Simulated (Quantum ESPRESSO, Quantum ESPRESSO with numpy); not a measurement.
## Rb2Te: polar coupling, polarons and model mobilities

Estimate the carrier mobilities of Rb2Te from masses, dielectric constants, phonons and deformation potentials. The cell was relaxed beforehand at this level; its volume lies 10.2 % under that of the starting entry.

Program: Quantum ESPRESSO 7.5. Level of theory: DFT LDA, scalar-relativistic, plane waves, GBRV ultrasoft pseudopotentials. Results are calculated unless marked as measured.

### Step 1. The structure

The structure is cubic, space group Fm-3m (No. 225). The conventional cell has a = 8.261 Å, b = 8.261 Å, c = 8.261 Å, α = 90.00°, β = 90.00°, γ = 90.00°. Rb has 4 Te at 3.58 Å nearest. Nearest to Te lie 8 Rb at 3.58 Å. Farther neighbours and most contacts between anions are not listed.

Coordinates:

```cif
data_structure
_symmetry_space_group_name_H-M 'P 1'
_symmetry_Int_Tables_number 1
_cell_length_a 5.8414
_cell_length_b 5.8414
_cell_length_c 5.8414
_cell_angle_alpha 60.000
_cell_angle_beta 60.000
_cell_angle_gamma 60.000
_cell_volume 140.94
loop_
_atom_site_label
_atom_site_type_symbol
_atom_site_fract_x
_atom_site_fract_y
_atom_site_fract_z
_atom_site_occupancy
Rb1 Rb 0.25000 0.25000 0.25000 1
Rb2 Rb 0.75000 0.75000 0.75000 1
Te3 Te 0.00000 0.00000 0.00000 1
```

### Step 2. Ground state

The self-consistent density of the unstrained cell, on which its band runs build.

Input file scf.in:

```
 &control
    calculation='scf',
    prefix='x',
    outdir='./tmp',
    pseudo_dir='./pseudo',
    tprnfor=.true.,
    tstress=.true.,
 /
 &system
    ibrav=0,
    nat=3,
    ntyp=2,
    ecutwfc=40.0,
    ecutrho=240.0,
    occupations='fixed',
    nbnd=14,
 /
 &electrons
    conv_thr=1.0d-12,
    mixing_beta=0.7,
    electron_maxstep=100,
 /
ATOMIC_SPECIES
 Rb     85.4678  Rb.upf
 Te    127.6000  Te.upf
CELL_PARAMETERS angstrom
     0.000000000    4.130512670    4.130512670
     4.130512670    0.000000000    4.130512670
     4.130512670    4.130512670    0.000000000
ATOMIC_POSITIONS crystal
 Rb     0.250000000   0.250000000   0.250000000
 Rb     0.750000000   0.750000000   0.750000000
 Te     0.000000000   0.000000000   0.000000000
K_POINTS automatic
 6 6 6 0 0 0
```

On the command line:

```console
$ OMP_NUM_THREADS=1 mpirun -n 4 pw.x -nk 4 -in scf.in > scf.out
```

Log:

```text
Program PWSCF v.7.5

     This program is part of the open-source Quantum ESPRESSO suite
     for quantum simulation of materials; please cite
         "P. Giannozzi et al., J. Phys.:Condens. Matter 21 395502 (2009);
         "P. Giannozzi et al., J. Phys.:Condens. Matter 29 465901 (2017);
         "P. Giannozzi et al., J. Chem. Phys. 152 154105 (2020);
     in publications or presentations arising from this work. More details at

     Message from routine setup:
[...]
Total force =     0.000000     Total SCF correction =     0.000000

     Computing stress (Cartesian axis) and pressure

     negative rho (up, down):  1.261E-01 0.000E+00
          total   stress  (Ry/bohr**3)                   (kbar)     P=       -0.00
[...]
0.00000000  -0.00000003  -0.00000000            0.00       -0.00       -0.00
  -0.00000000  -0.00000000  -0.00000003           -0.00       -0.00       -0.00

     Writing all to output data dir ./tmp/x.save/ :
     XML data file, charge density, pseudopotentials, collected wavefunctions

   JOB DONE.
[key lines of the parts left out:]
!    total energy              =    -133.29194448 Ry
convergence has been achieved in  12 iterations
```

Wall time 9.4 s (4 MPI ranks of Intel Xeon Platinum 8488C (Sapphire Rapids), shared host); peak memory 0.16 GiB.

This step gave:

```yaml
free_energy: -1813.5293 eV
energy_per_atom: -604.5098 eV
volume_per_atom: 46.98 Å³
pressure: 0 GPa
gap_on_the_ground_state_mesh: 1.808 eV
```

At this level the gap is 1.81 eV on the k-mesh of the self-consistent run, which can miss the band edges.

### Step 3. Curvature at the band edges

Central differences along 13 directions give the curvature at each extremum. Two step lengths are used, which the caption names.

Input file bands.in:

```
 &control
  verbosity = 'high'
    calculation='bands',
    prefix='x',
    outdir='./tmp',
    pseudo_dir='./pseudo',
 /
 &system
  nbnd = 21
    ibrav=0,
    nat=3,
    ntyp=2,
    ecutwfc=40.0,
    ecutrho=240.0,
    occupations='fixed',
 /
 &electrons
  diago_full_acc = .true.
  diago_thr_init = 1.0d-9
    conv_thr=1.0d-12,
    mixing_beta=0.7,
    electron_maxstep=100,
 /
ATOMIC_SPECIES
 Rb     85.4678  Rb.upf
 Te    127.6000  Te.upf
CELL_PARAMETERS angstrom
     0.000000000    4.130512670    4.130512670
     4.130512670    0.000000000    4.130512670
     4.130512670    4.130512670    0.000000000
ATOMIC_POSITIONS crystal
 Rb     0.250000000   0.250000000   0.250000000
 Rb     0.750000000   0.750000000   0.750000000
 Te     0.000000000   0.000000000   0.000000000
K_POINTS crystal
 159
   0.000000000  0.000000000  0.000000000 1
   0.000000000  0.005259132  0.005259132 1
   0.005259132  0.000000000  0.005259132 1
   0.005259132  0.005259132  0.000000000 1
   0.003718768  0.003718768  0.007437536 1
  -0.003718768  0.003718768  0.000000000 1
   0.003718768  0.007437536  0.003718768 1
  -0.003718768  0.000000000  0.003718768 1
      [... 151 more points cut here ...]
```

On the command line:

```console
$ OMP_NUM_THREADS=1 mpirun -n 4 pw.x -nk 4 -in bands.in > bands.out
```

Log:

```text
[banner, memory and clock lines left out]
Program PWSCF v.7.5

     Atomic positions and unit cell read from directory:
     ./tmp/x.save/

     Message from routine setup:
     using ibrav=0 with symmetry is DISCOURAGED, use correct ibrav instead

     G-vector sticks info

     bravais-lattice index     =            0
     lattice parameter (alat)  =      11.0387  a.u.
     unit-cell volume          =     951.1269 (a.u.)^3
     number of atoms/cell      =            3
     number of atomic types    =            2
     number of electrons       =        24.00
[...]
9.1488   9.1488   9.5582   9.5600   9.5600

          k =-0.0000 0.0074 0.0000 (  4015 PWs)   bands (ev):

[...]
9.1488   9.1488   9.5582   9.5600   9.5600

          k =-0.0000-0.0000 0.0074 (  4015 PWs)   bands (ev):

[...]
9.1488   9.1488   9.5582   9.5600   9.5600

     [... levels at further points cut ...]
          k =-0.6642-0.0429-0.0429 (  4071 PWs)   bands (ev):

   -23.5728 -23.5535  -8.1395  -7.9043  -7.9031  -7.5461  -7.5451  -7.5118
    -5.7280   1.7178   2.6213   2.6368   5.4578   6.5488   7.9001   8.3474
     8.8422   8.9421   9.4005   9.4234   9.5932

     XML data file, pseudopotentials, collected wavefunctions
```

Run time: 34 s. Hardware: 4 MPI ranks; peak memory 0.11 GiB.

Numbers from this step:

| Item | Value |
| --- | --- |
| gap | 1.808 eV |
| least direct gap at the extrema | 2.128 eV |

Principal masses from central differences at 0.008 and 0.03 1/Å; none where several bands meet, where no mass tensor could be fitted or where the gap at the point is too small for a parabola; 0.04 and 0.08 1/Å away from Γ, extrapolated to zero step, since the plane-wave count jumps with k. Band extrema:

| band | point | k1 | k2 | k3 | valleys in the zone | degeneracy | E - E_VBM (eV) | direct gap there (eV) | m1 (m_e) | m2 (m_e) | m3 (m_e) | DOS mass of one valley (m_e) | conductivity mass (m_e) | non-parabolicity (1/eV) |
| --- | --- | --- | --- | --- | --- | --- | --- | --- | --- | --- | --- | --- | --- | --- |
| conduction | Γ | 0 | 0 | 0 | 1 | 1 | 1.808 | 2.128 | 0.277 | 0.277 | 0.277 | 0.277 | 0.277 | - |
| conduction | X | 0 | 0.5 | 0.5 | 3 | 1 | 2.792 | 2.792 | 0.621 | 1.54 | 1.54 | 1.14 | 1.03 | - |
| valence | X | 0 | 0.5 | 0.5 | 3 | 2 | 0 | 2.792 | - | - | - | - | - | - |

The refined gap is 1.808 eV, within a few meV of the value on the ground-state mesh. Spin–orbit coupling is left out, and with these heavy atoms it can move the edges and change the masses.

### Step 4. Deformation potentials

Levels of different cells share no zero. Differences between bands need none; single edges are taken against the potential at the nuclei and a deep semicore band.

This step: DFT LDA, scalar-relativistic, plane waves, GBRV ultrasoft pseudopotentials (Quantum ESPRESSO with numpy post-processing).

Numbers from this step:

```
bulk modulus                            : 15.2 GPa
conduction volume potential             : -0.288 eV, from the deepest semicore band
valence volume potential                : 1.187 eV, from the deepest semicore band
C11                                     : 23.4 GPa
C12                                     : 11 GPa
C44                                     : 5.6 GPa
effective acoustic potentials           : 0.29 eV, electrons, as the scattering model takes them: the volume part, with a shear part where a uniaxial potential or b and d were obtained; below cubic symmetry the r.m.s. over the strain directions that were run, each counted once
volume deformation potential of the gap : -1.475 eV, dE_gap/dlnV
pressure coefficient of the gap         : 97 meV/GPa
```

Central differences at +-0.01; hydro per unit volume strain; trig: xy = yz = xz; mean over a degenerate set; potential at the nuclei: smooth potential under a Gaussian of 0.2 Å, mean over atoms; neither reference gives absolute potentials. Deformation, by row:

| strain | band | point | kx (Å⁻¹) | ky (Å⁻¹) | kz (Å⁻¹) | dE/d(strain), from the electrostatic potential at the nuclei (eV) | the same from the deepest semicore band (eV) | lowest branch less the mean (eV) | highest branch less the mean (eV) |
| --- | --- | --- | --- | --- | --- | --- | --- | --- | --- |
| hydro | conduction | Γ | 0 | 0 | 0 | -0.339 | -0.288 | - | - |
| hydro | valence | X | -0.761 | 0 | 0 | 1.136 | 1.187 | 0 | 0 |
| zz | conduction | Γ | 0 | 0 | 0 | -0.339 | -0.289 | - | - |
| zz | valence | X | -0.761 | 0 | 0 | 0.754 | 0.805 | -0.366 | 0.366 |
| zz | valence | X | 0 | 0 | -0.761 | 1.904 | 1.954 | 0 | 0 |
| trig | conduction | Γ | 0 | 0 | 0 | -0.01 | -0.014 | - | - |
| trig | valence | X | -0.761 | 0 | 0 | -0.004 | -0.008 | -1.548 | 1.548 |

One per cent more volume, by uniform scaling, moves the gap of 1.81 eV by -15 meV.

### Step 5. Zone-centre phonons and dielectric response

The response to fields and displacements at Γ gives ε∞, the Born charges and the optical modes.

This step: DFT LDA, scalar-relativistic, plane waves, GBRV ultrasoft pseudopotentials (Quantum ESPRESSO 7.5).

Input file ph.in:

```
phonons
 &inputph
    prefix='x',
    outdir='./tmp',
    fildyn='g.dyn',
    tr2_ph=1.0d-16,
    epsil=.true.,
 /
0.000000000 0.000000000 0.000000000
```

scf.in is that of step 2.

On the command line:

```console
$ OMP_NUM_THREADS=1 mpirun -n 4 ph.x -nk 4 -in ph.in > ph.out
```

Log:

```text
[banner, memory and clock lines left out]
Program PHONON v.7.5

     ./tmp/x.save/

     IMPORTANT: XC functional enforced from input :
     Exchange-correlation= PZ
                           (   1   1   0   0   0   0   0)
     Any further DFT definition will be discarded
     Please, verify this is what you really want

     G-vector sticks info

     negative rho (up, down):  1.261E-01 0.000E+00
     Reading collected, re-writing distributed wavefunctions in ./tmp/

     Number and degeneracy of irreps per q-point
       N         xq(1)         xq(2)         xq(3)   N irreps
[...]
freq (    1) =      -0.181979 [THz] =      -6.070167 [cm-1]
     freq (    2) =      -0.181979 [THz] =      -6.070167 [cm-1]
     freq (    3) =      -0.181979 [THz] =      -6.070167 [cm-1]
[...]
freq (    8) =       2.723908 [THz] =      90.859777 [cm-1]
     freq (    9) =       2.723908 [THz] =      90.859777 [cm-1]
 **************************************************************************

     Mode symmetry, O_h (m-3m)  point group:

     freq (   1-   3) =         -6.1  [cm-1]   --> T_1u G_15  G_4- I
     freq (   4-   6) =         75.8  [cm-1]   --> T_2g G_25' G_5+ R
     freq (   7-   9) =         90.9  [cm-1]   --> T_1u G_15  G_4- I
```

It took 2.5 min on 4 MPI ranks; peak memory 0.22 GiB; 10 min of CPU time.

ε∞:

```
3.62 0.00 0.00
0.00 3.62 0.00
0.00 0.00 3.62
```

Born charge (rows field, columns displacement), before the sum rule (e), principal values of the symmetric part by kind of site:

| atom | atoms with these values | low | middle | high | mean |
| --- | --- | --- | --- | --- | --- |
| Rb1 | 2 | 0.94 | 0.94 | 0.94 | 0.94 |
| Te3 | 1 | -1.88 | -1.88 | -1.88 | -1.88 |

In full for Rb1:

```
0.94 0.00 0.00
0.00 0.94 0.00
0.00 0.00 0.94
```

Normalised displacements of the dynamical-matrix file; no sum rule. Modes at Γ, with each element's share of the kinetic energy (negative means imaginary):

| mode | frequency (cm⁻¹) | symmetry | Rb % | Te % |
| --- | --- | --- | --- | --- |
| 1 | -6.1 | T_1u G_15 G_4- I | 57 | 43 |
| 2 | -6.1 | T_1u G_15 G_4- I | 57 | 43 |
| 3 | -6.1 | T_1u G_15 G_4- I | 57 | 43 |
| 4 | 75.8 | T_2g G_25' G_5+ R | 100 | 0 |
| 5 | 75.8 | T_2g G_25' G_5+ R | 100 | 0 |
| 6 | 75.8 | T_2g G_25' G_5+ R | 100 | 0 |
| 7 | 90.9 | T_1u G_15 G_4- I | 43 | 57 |
| 8 | 90.9 | T_1u G_15 G_4- I | 43 | 57 |
| 9 | 90.9 | T_1u G_15 G_4- I | 43 | 57 |

Displacements in mode 4 (75.8 cm⁻¹), the largest set to 1:
```
Rb1  0.58 -0.40 -1.00
Rb2 -0.58  0.40  1.00
Te3  0.00  0.00  0.00
```

Displacements in mode 7 (90.9 cm⁻¹), the largest set to 1:
```
Rb1 -0.14  0.32 -0.74
Rb2 -0.14  0.32 -0.74
Te3  0.19 -0.43  1.00
```

The ε∞ is isotropic, 3.62. Mean Born charge (rows field, columns displacement), before the sum rule: Rb1 0.94, Te3 -1.88 e.

### Step 6. dynmat.x

The dynamical matrix is diagonalised with the sum rule, and the modes' dipoles give the ionic part of the static constant.

Input file dynmat.in:

```
 &input
    fildyn='g.dyn',
    asr='simple',
    fileig='dynmat.eig',
    lperm=.true.,
 /
```

On the command line:

```console
$ dynmat.x -in dynmat.in > dynmat.out
```

Log:

```text
[banner, memory and clock lines left out]
Program DYNMAT v.7.5

     Reading Dynamical Matrix from file g.dyn
     ...Force constants read
     ...epsilon and Z* read
     A direction for q was not specified:TO-LO splitting will be absent

     Polarizability (A^3 units)
     multiply by 0.533676 for Clausius-Mossotti correction
        29.401090   -0.000000   -0.000000
        -0.000000   29.401090   -0.000000
        -0.000000   -0.000000   29.401090

     IR activities are in (D/A)^2/amu units

# mode   [cm-1]    [THz]      IR
    1     -0.00   -0.0000    0.0000
[...]
... with zone-center polar mode contributions
[...]
0.000000    5.668959   -0.000000
         0.000000   -0.000000    5.668959

0    -0.509386   0.000000   )
 (  0.000020   0.000000     0.063716   0.000000    -0.509386   0.000000   )
 ( -0.000027   0.000000    -0.085356   0.000000     0.682384   0.000000   )
     freq (    9) =       2.729178 [THz] =      91.035587 [cm-1]
 (  0.004351   0.000000    -0.509367   0.000000    -0.063714   0.000000   )
 (  0.004351   0.000000    -0.509367   0.000000    -0.063714   0.000000   )
 ( -0.005828   0.000000     0.682359   0.000000     0.085352   0.000000   )
 **************************************************************************
```

It took 0.67 s on 1 thread; peak memory 0.16 GiB.

Unit eigenvectors of the mass-weighted matrix after the sum rule; no LO-TO term. Modes at Γ, with each element's share of the kinetic energy:

| mode | frequency (cm⁻¹) | symmetry | Rb % | Te % |
| --- | --- | --- | --- | --- |
| 1 | 0.0 | T_1u G_15 G_4- I | 57 | 43 |
| 2 | 0.0 | T_1u G_15 G_4- I | 57 | 43 |
| 3 | 0.0 | T_1u G_15 G_4- I | 57 | 43 |
| 4 | 76.1 | T_2g G_25' G_5+ R | 100 | 0 |
| 5 | 76.1 | T_2g G_25' G_5+ R | 100 | 0 |
| 6 | 76.1 | T_2g G_25' G_5+ R | 100 | 0 |
| 7 | 91.0 | T_1u G_15 G_4- I | 43 | 57 |
| 8 | 91.0 | T_1u G_15 G_4- I | 43 | 57 |
| 9 | 91.0 | T_1u G_15 G_4- I | 43 | 57 |

Each mode apart, no LO-TO term. Infrared lines, with heights relative to the strongest:

| position (cm⁻¹) | lines merged | label | IR intensity, relative |
| --- | --- | --- | --- |
| 76 | 3 | T_2g G_25' G_5+ R | 0.0 |
| 91 | 3 | T_1u G_15 G_4- I | 100 |

ε₀ (ions relaxed, fixed cell):

```
5.67 0.00 0.00
0.00 5.67 0.00
0.00 0.00 5.67
```

The highest mode in this list at Γ, 91.0 cm⁻¹, has its largest share on Te (57 % of the kinetic energy). The infrared spectrum is led by the line at 91 cm⁻¹ (T_1u G_15 G_4- I).

### Step 7. Zone-centre modes with the field of longitudinal waves

Input file dynmat.in:

```
 &input
    fildyn='g.dyn',
    asr='simple',
    fileig='dynmat.eig',
    q(1)=1.0,
    q(2)=0.0,
    q(3)=0.0,
 /
```

On the command line:

```console
$ dynmat.x -in dynmat.in > dynmat.out
```

Log:

```text
[banner, memory and clock lines left out]
Program DYNMAT v.7.5

     Reading Dynamical Matrix from file g.dyn
     ...Force constants read
     ...epsilon and Z* read

     Polarizability (A^3 units)
     multiply by 0.533676 for Clausius-Mossotti correction
        29.401090   -0.000000   -0.000000
        -0.000000   29.401090   -0.000000
        -0.000000   -0.000000   29.401090

     IR activities are in (D/A)^2/amu units

# mode   [cm-1]    [THz]      IR
    1     -0.00   -0.0000    0.0000
    2     -0.00   -0.0000    0.0000
    3      0.00    0.0000    0.0000
[...]
freq (    7) =       2.729178 [THz] =      91.035587 [cm-1]
 ( -0.000000   0.000000     0.291400   0.000000    -0.422634   0.000000   )
 ( -0.000000   0.000000     0.291400   0.000000    -0.422634   0.000000   )
 (  0.000000   0.000000    -0.390366   0.000000     0.566169   0.000000   )
     freq (    8) =       2.729178 [THz] =      91.035587 [cm-1]
[...]
freq (    9) =       3.414648 [THz] =     113.900405 [cm-1]
[...]
(  0.513355   0.000000     0.000000   0.000000    -0.000000   0.000000   )
 ( -0.687701   0.000000     0.000000   0.000000    -0.000000   0.000000   )
 **************************************************************************
```

The job ended after 0.67 s (1 thread; peak memory 0.16 GiB).

### Step 8. Models fed with these numbers

The masses and dielectric data now enter closed formulas: Feynman's polaron for polar coupling.

This step: DFT LDA, scalar-relativistic, plane waves, GBRV ultrasoft pseudopotentials (Quantum ESPRESSO with numpy post-processing).

Numbers from this step:

* electron hydrogenic level: 117 meV, effective-mass donor or acceptor, conductivity mass and static constant
* electron bohr radius: 10.8 Å

Isotropic Froehlich model, one effective LO mode; binding, v, w, mass and radius near 0 K, while the mobility takes v and w at 300 K. Polarons, by row:

| carrier | Froehlich alpha | alpha hw (meV) | Feynman binding energy (meV) | v | w | model mass v²/w² (band masses) | radius (Å) | Hellwarth mobility at 300 K (cm²/Vs) |
| --- | --- | --- | --- | --- | --- | --- | --- | --- |
| electron | 1.63 | 23 | 23.6 | 3.14 | 2.73 | 1.33 | 61.3 | 77.8 |
| hole | 7 | 98.9 | 116 | 5.91 | 1.56 | 14.4 | 5.36 | 0.345 |

Polar modes alone. The electron mobility, Hellwarth polaron by temperature:

| temperature (K) | electron mobility, Hellwarth polaron (cm²/Vs) |
| --- | --- |
| 100 | 182 |
| 150 | 122 |
| 200 | 99 |
| 300 | 77.8 |
| 400 | 67.1 |
| 500 | 60.2 |
| 700 | 51.5 |

Polar modes alone. Table of hole mobility, Hellwarth polaron by temperature:

| temperature (K) | hole mobility, Hellwarth polaron (cm²/Vs) |
| --- | --- |
| 100 | 0.481 |
| 150 | 0.359 |
| 200 | 0.342 |
| 300 | 0.345 |
| 400 | 0.348 |
| 500 | 0.348 |
| 700 | 0.341 |

Formulas: α = (e²/4πε₀ħ)(1/ε∞ − 1/ε₀)√(m/2ħω) with the density-of-states mass of one valley; Feynman's variational v and w at temperature (Ōsaka), with Hellwarth's mobility on the conductivity mass; acoustic rate ∝ D² kT g(E)/C; Brooks–Herring impurities; elastic rates added at each energy, and the polar term solved with its in-scattering on Rode's ladder of energies E ± ħω; hydrogenic level 13.6 eV · m/ε₀² on the conductivity mass.

The models took:

| Item | Value |
| --- | --- |
| masses from | DFT LDA, scalar-relativistic, plane waves, GBRV ultrasoft pseudopotentials  |
| coupling from | DFT LDA, scalar-relativistic, plane waves, GBRV ultrasoft pseudopotentials  |
| ε∞ | 3.621  |
| ε static | 5.669  |
| LO energy | 14.12 meV, effective (Hellwarth-Biaggio B) |
| longitudinal modulus | 23 GPa |
| potential reference | deepest semicore band  |
| electron DOS mass | 0.277 m_e, one valley and band |
| electron conductivity mass | 0.277 m_e |
| electron valleys or bands | 1  |
| hole DOS mass | 5.12 m_e, one valley and band |
| hole conductivity mass | 5.3 m_e |
| hole valleys or bands | 6  |

### Step 9. Summary of results

| Property | Result |
| --- | --- |
| electron polaron | α = 1.63, binding 23.6 meV, Hellwarth mobility (polar modes) 77.8 cm²/Vs at 300 K |
| hole polaron | α = 7, binding 116 meV, Hellwarth mobility (polar modes) 0.345 cm²/Vs at 300 K |
| electron hydrogenic level | 117 meV, effective-mass donor or acceptor, conductivity mass and static constant |
| electron bohr radius | 10.8 Å |

What this shows: The electron couples with intermediate strength, and forms a large polaron of raised mass. The hole couples strongly (α over 6): the continuum model fails near the lattice spacing, and a small polaron is likely. No relaxation-time mobility is given for the electron: the acoustic potential that the model takes is near zero in the volume part and holds no shear part. No relaxation-time mobility is given for the hole: its polar coupling is too strong for a scattering picture. The continuum model cannot tell whether a carrier traps itself on a few atoms, as holes do in many halides and oxides. These are closed-form models on parabolic, isotropic bands, good for trends. They leave out intervalley, optical deformation and piezoelectric scattering, so where polar coupling is weak the mobilities can be several times too high, for holes up to ten times. Semilocal functionals usually give gaps that are too small, and light masses that are too light along with them. Spin–orbit coupling is left out, which can shift and split bands of the heavier elements.

[Launcher and loader lines and one remark on files are left out of these logs.]

[Logs are printed without paths, hosts, clocks, repeated set-up lines and the standing remarks that a program may print on its own settings, such as how far it seeks lower states.]

[Hosts, paths, dates, database ids (printed as entryN), source tags and the programs' standing remarks are cut or masked in the printed files.]
